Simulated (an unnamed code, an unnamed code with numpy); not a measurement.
## CdS: band edges, effective masses and transport

The structure is cubic, space group F-43m (No. 216). Conventional cell: a = 5.757 Å, b = 5.757 Å, c = 5.757 Å, α = 90.00°, β = 90.00°, γ = 90.00°. Nearest to Cd lie 4 S at 2.49 Å. Nearest to S lie 4 Cd at 2.49 Å. Farther neighbours and most contacts between anions are not listed.

```yaml
method: DFT LDA, scalar-relativistic, plane waves, PAW; PAW set soft_1
program: the unnamed code and the unnamed code with numpy post-processing
settings_of_one_run: cutoff 420 eV, 8×8×8 k-mesh, fixed occupations, PAW set soft 1
cost: 5 runs, 11 s in all on 4 threads of Arm Neoverse V1, shared host (the runs of this entry)
notes: The valence top is 3-fold degenerate, so holes have several branches whose masses depend on direction. Spin–orbit coupling, left out here, would split a branch off, which lowers the hole density of states and the p-type Seebeck coefficient. Semilocal functionals usually give gaps that are too small, and light masses that are too light along with them. Spin–orbit coupling is left out, which can shift and split bands of the heavier elements.
gap: 0.947 eV, direct
valence_band_maximum: Γ
conduction_band_minimum: Γ
electron_masses_m: 0.105, 0.105, 0.105
hole_masses_along_100_from_the_top_branch_down_m: 0.708, 0.708, 0.11
hole_masses_along_111_from_the_top_branch_down_m: 1.46, 1.46, 0.0949
seebeck_coefficient_at_300_k_p_type_1e19_cm_minus3_x_y_z: 403, 403, 403 µV/K
```

CdS has a direct gap of 0.95 eV at this level, from Γ to Γ, with conductivity masses of 0.10 mₑ (from the curvature) for electrons and 0.81 mₑ (thermal average) for holes. The conduction valley is nearly isotropic.

[Launcher and loader lines and one remark on files are left out of these logs.]

[Logs are printed without paths, hosts, clocks, repeated set-up lines and the standing remarks that a program may print on its own settings, such as how far it seeks lower states.]

[Hosts, paths, dates, database ids (printed as entryN), source tags and the programs' standing remarks are cut or masked in the printed files.]
